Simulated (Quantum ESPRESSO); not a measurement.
# MgCo3C: which magnetic order is lowest

A self-consistent run ends on one state, which hangs on the start. Several orders of MgCo3C are started in Quantum ESPRESSO and their energies compared.

Calculated with Quantum ESPRESSO 7.5; PBE; plane waves with GBRV 1.5 PBE potentials, no spin-orbit coupling.

This is a report of a sequence of runs, with most program output left out.

## (1) The starting structure

Symmetry: Pm-3m, No. 221, cubic system. The conventional cell has a = 3.762 Å, b = 3.762 Å, c = 3.762 Å, α = 90.00°, β = 90.00°, γ = 90.00°. Nearest to Mg lie 12 Co at 2.66 Å. Nearest to Co lie 2 C at 1.88 Å and 4 Mg at 2.66 Å and 8 Co at 2.66 Å. Nearest to C lie 6 Co at 1.88 Å. Farther neighbours are not listed.

The cell comes from Materials Project 2023-11-01, a database of computed structures, and need not be the stable phase.

## (2) Start 1: ferro +++

The signs are those of the starting moments on the seeded atoms, the atoms that are given a moment.

pw.in

```
&CONTROL
  calculation = 'scf'
  prefix = 'pwscf'
  outdir = './tmp'
  pseudo_dir = './pseudo'
  disk_io = 'nowf'
/
&SYSTEM
  ibrav = 0
  celldm(1) = 8
  nat = 5
  ntyp = 3
  ecutwfc = 40
  ecutrho = 280
  nbnd = 46
  occupations = 'smearing'
  smearing = 'fd'
  degauss = 0.00367493
  nspin = 2
  starting_magnetization(1) = 0
  starting_magnetization(2) = 0.1176
  starting_magnetization(3) = 0
/
&ELECTRONS
  conv_thr = 1d-08
  electron_maxstep = 150
  mixing_beta = 0.3
/
ATOMIC_SPECIES
Mg     24.3050 mg_pbe_v1.4.uspp.F.UPF
Co     58.9332 co_pbe_v1.2.uspp.F.UPF
C      12.0110 c_pbe_v1.2.uspp.F.UPF
CELL_PARAMETERS alat
   0.8887359027564    0.0000000000000    0.0000000000000
   0.0000000000000    0.8887359027564    0.0000000000000
   0.0000000000000    0.0000000000000    0.8887359027564
ATOMIC_POSITIONS crystal
Mg      0.0000000000    0.0000000000    0.0000000000
Co      0.0000000000    0.5000000000    0.5000000000
Co      0.5000000000    0.0000000000    0.5000000000
Co      0.5000000000    0.5000000000    0.0000000000
C       0.5000000000    0.5000000000    0.5000000000
K_POINTS automatic
8 8 8 0 0 0
```

Launch:

```
$ OMP_NUM_THREADS=1 mpirun -n 2 pw.x -nk 2 -in pw.in > pw.out
```

It took 58 s on 2 MPI ranks of Arm Neoverse V2, shared host; peak memory 0.31 GiB; 1.9 min of CPU time.

Spin moment in the atom's sphere by atom:

```csv
atom,spin moment in the atom's sphere (μB)
Mg1,-0.025
Co2,0.377
Co3,0.377
Co4,0.377
C5,-0.039
```

Read from the output:

| Property | Result |
| --- | --- |
| smearing term TS | 0.02382 eV |
| magnetization | 1.022 μB |
| absolute magnetization | 1.363 μB |
| final state | ferromagnetic |

Spin density in the ac plane at fractional y = 0.500, with atoms of Co and C within 0.2 Å of it.

Ten even steps from '_' (0.0 e/Å³) to '@' (1.3 e/Å³), each cell a mean:
```
__________::==++==..________
____________..__..__________
____________________________
____________________________
....______________________..
**--____________________..==
@@--______________________++
##--____________________..==
--..______________________::
____________________________
____________________________
____________________________
__________..------..________
__________--##@@**..________
```
Columns run along a (3.8 Å), rows up along c (3.8 Å). Atoms in or near the plane, at fractional coordinates: Co at (0.00, 0.50), Co at (0.50, 0.00), C at (0.50, 0.50).

Valence density in the ac plane at fractional y = 0.500, with atoms of Co and C within 0.2 Å of it. It is the smooth field of the valence electrons, not physical close to the nuclei.

Ten steps, logarithmic in the rise over the least value, from '_' (0 e/Å³) to '@' (43 e/Å³), each cell a mean:
```
________::++%%@@##==..______
________..--++**++::..______
__________..::--::..________
::....__......::....____....
++==::....::::::::......::==
%%##==::::::------::..::++##
@@%%++::::----::--::::--**@@
@@##==::::::------::..::++%%
**++::....::::--::::....--++
::::..__....::::::....__..::
__________..::::::..________
________..::==++==::..______
________::++##%%##==..______
________::**@@@@%%++::______
```
Columns run along a (3.8 Å), rows up along c (3.8 Å). Atoms in or near the plane, at fractional coordinates: Co at (0.00, 0.50), Co at (0.50, 0.00), C at (0.50, 0.50).

## (3) Run 2 (ferri ++−)

pw.in

```
&CONTROL
  calculation = 'scf'
  prefix = 'pwscf'
  outdir = './tmp'
  pseudo_dir = './pseudo'
  disk_io = 'nowf'
/
&SYSTEM
  ibrav = 0
  celldm(1) = 8
  nat = 5
  ntyp = 4
  ecutwfc = 40
  ecutrho = 280
  nbnd = 44
  occupations = 'smearing'
  smearing = 'fd'
  degauss = 0.00367493
  nspin = 2
  starting_magnetization(1) = 0
  starting_magnetization(2) = 0.1176
  starting_magnetization(3) = -0.1176
  starting_magnetization(4) = 0
/
&ELECTRONS
  conv_thr = 1d-08
  electron_maxstep = 150
  mixing_beta = 0.3
/
ATOMIC_SPECIES
Mg     24.3050 mg_pbe_v1.4.uspp.F.UPF
Co1    58.9332 co_pbe_v1.2.uspp.F.UPF
Co2    58.9332 co_pbe_v1.2.uspp.F.UPF
C      12.0110 c_pbe_v1.2.uspp.F.UPF
CELL_PARAMETERS alat
   0.8887359027564    0.0000000000000    0.0000000000000
   0.0000000000000    0.8887359027564    0.0000000000000
   0.0000000000000    0.0000000000000    0.8887359027564
ATOMIC_POSITIONS crystal
Mg      0.0000000000    0.0000000000    0.0000000000
Co1     0.0000000000    0.5000000000    0.5000000000
Co1     0.5000000000    0.0000000000    0.5000000000
Co2     0.5000000000    0.5000000000    0.0000000000
C       0.5000000000    0.5000000000    0.5000000000
K_POINTS automatic
8 8 8 0 0 0
```

Elapsed: 2.2 min, on 2 MPI ranks; peak memory 0.41 GiB.

Spin moment in the atom's sphere by atom:

```csv
atom,spin moment in the atom's sphere (μB)
Mg1,-0.025
Co2,0.377
Co3,0.377
Co4,0.377
C5,-0.039
```

This step gave:

```
smearing term TS       : 0.02382 eV
magnetization          : 1.022 μB
absolute magnetization : 1.363 μB
final state            : ferromagnetic
```

The typed signs were not kept.

Spin density in the ac plane at fractional y = 0.500, with atoms of Co and C within 0.2 Å of it.

Ten even steps from '_' (0.0 e/Å³) to '@' (1.3 e/Å³), each cell a mean:
```
__________::==++==..________
____________..__..__________
____________________________
____________________________
....______________________..
**--____________________..==
@@--______________________++
##--____________________..==
--..______________________::
____________________________
____________________________
____________________________
__________..------..________
__________--##@@**..________
```
Columns run along a (3.8 Å), rows up along c (3.8 Å). Atoms in or near the plane, at fractional coordinates: Co at (0.00, 0.50), Co at (0.50, 0.00), C at (0.50, 0.50).

Valence density in the ac plane at fractional y = 0.500, with atoms of Co and C within 0.2 Å of it. It is the smooth field of the valence electrons, not physical close to the nuclei.

Ten steps, logarithmic in the rise over the least value, from '_' (0 e/Å³) to '@' (43 e/Å³), each cell a mean:
```
________::++%%@@##==..______
________..--++**++::..______
__________..::--::..________
::....__......::....____....
++==::....::::::::......::==
%%##==::::::------::..::++##
@@%%++::::----::--::::--**@@
@@##==::::::------::..::++%%
**++::....::::--::::....--++
::::..__....::::::....__..::
__________..::::::..________
________..::==++==::..______
________::++##%%##==..______
________::**@@@@%%++::______
```
Columns run along a (3.8 Å), rows up along c (3.8 Å). Atoms in or near the plane, at fractional coordinates: Co at (0.00, 0.50), Co at (0.50, 0.00), C at (0.50, 0.50).

## (4) Run 3 (no spin polarisation)

pw.in

```
&CONTROL
  calculation = 'scf'
  prefix = 'pwscf'
  outdir = './tmp'
  pseudo_dir = './pseudo'
  disk_io = 'nowf'
/
&SYSTEM
  ibrav = 0
  celldm(1) = 8
  nat = 5
  ntyp = 3
  ecutwfc = 40
  ecutrho = 280
  nbnd = 43
  occupations = 'smearing'
  smearing = 'fd'
  degauss = 0.00367493
/
&ELECTRONS
  conv_thr = 1d-08
  electron_maxstep = 150
  mixing_beta = 0.3
/
ATOMIC_SPECIES
Mg     24.3050 mg_pbe_v1.4.uspp.F.UPF
Co     58.9332 co_pbe_v1.2.uspp.F.UPF
C      12.0110 c_pbe_v1.2.uspp.F.UPF
CELL_PARAMETERS alat
   0.8887359027564    0.0000000000000    0.0000000000000
   0.0000000000000    0.8887359027564    0.0000000000000
   0.0000000000000    0.0000000000000    0.8887359027564
ATOMIC_POSITIONS crystal
Mg      0.0000000000    0.0000000000    0.0000000000
Co      0.0000000000    0.5000000000    0.5000000000
Co      0.5000000000    0.0000000000    0.5000000000
Co      0.5000000000    0.5000000000    0.0000000000
C       0.5000000000    0.5000000000    0.5000000000
K_POINTS automatic
8 8 8 0 0 0
```

Elapsed: 23 s, on 2 MPI ranks; peak memory 0.25 GiB; 45 s of CPU time.

Numbers from this step:

- smearing term TS: 0.04425 eV
- final state: non-magnetic (no spin polarisation)

## (5) Energies of the orders

An order is kept where moments of 0.15 μB or more survive with the typed signs; meshes match where a doubled cell samples the same k points as the first cell.

Orders:

```csv
start,final state,typed order kept,energy over the lowest (meV a seeded atom),largest site moment (μB),net moment (μB a cell of the first run),mesh matched,CPU time (s)
ferro +++,ferromagnetic,yes,0,0.3767,1.022,yes,116.6
ferri ++-,ferromagnetic,no,0,0.377,1.022,yes,260.9
no spin polarisation,non-magnetic,-,8.924,0,0,yes,45.14
```

## (6) Results

```json
{
  "lowest state found": "ferromagnetic (from ferro +++ and ferri ++-)",
  "largest site moment": "0.377 μB",
  "state without moments": "8.92 meV a seeded atom higher"
}
```

**Reading.** At this level spin polarisation gains little. 1 start left the typed signs, so such an energy belongs to the state reached, not the one typed. Only these 3 starts were compared; other wavevectors, canted and longer-period orders were not.

[Logs and program files are shortened in this print: banners, set-up blocks, solver, clock and traceback lines can be left out without a mark of their own.]

[Logs are printed without paths, hosts, clocks, repeated set-up lines and the standing remarks that a program may print on its own settings, such as how far it seeks lower states.]

[Hosts, paths, dates, database ids (printed as entryN), source tags and the programs' standing remarks are cut or masked in the printed files.]

[Where a cell is said to come from a database of computed structures, the database is the Materials Project.]
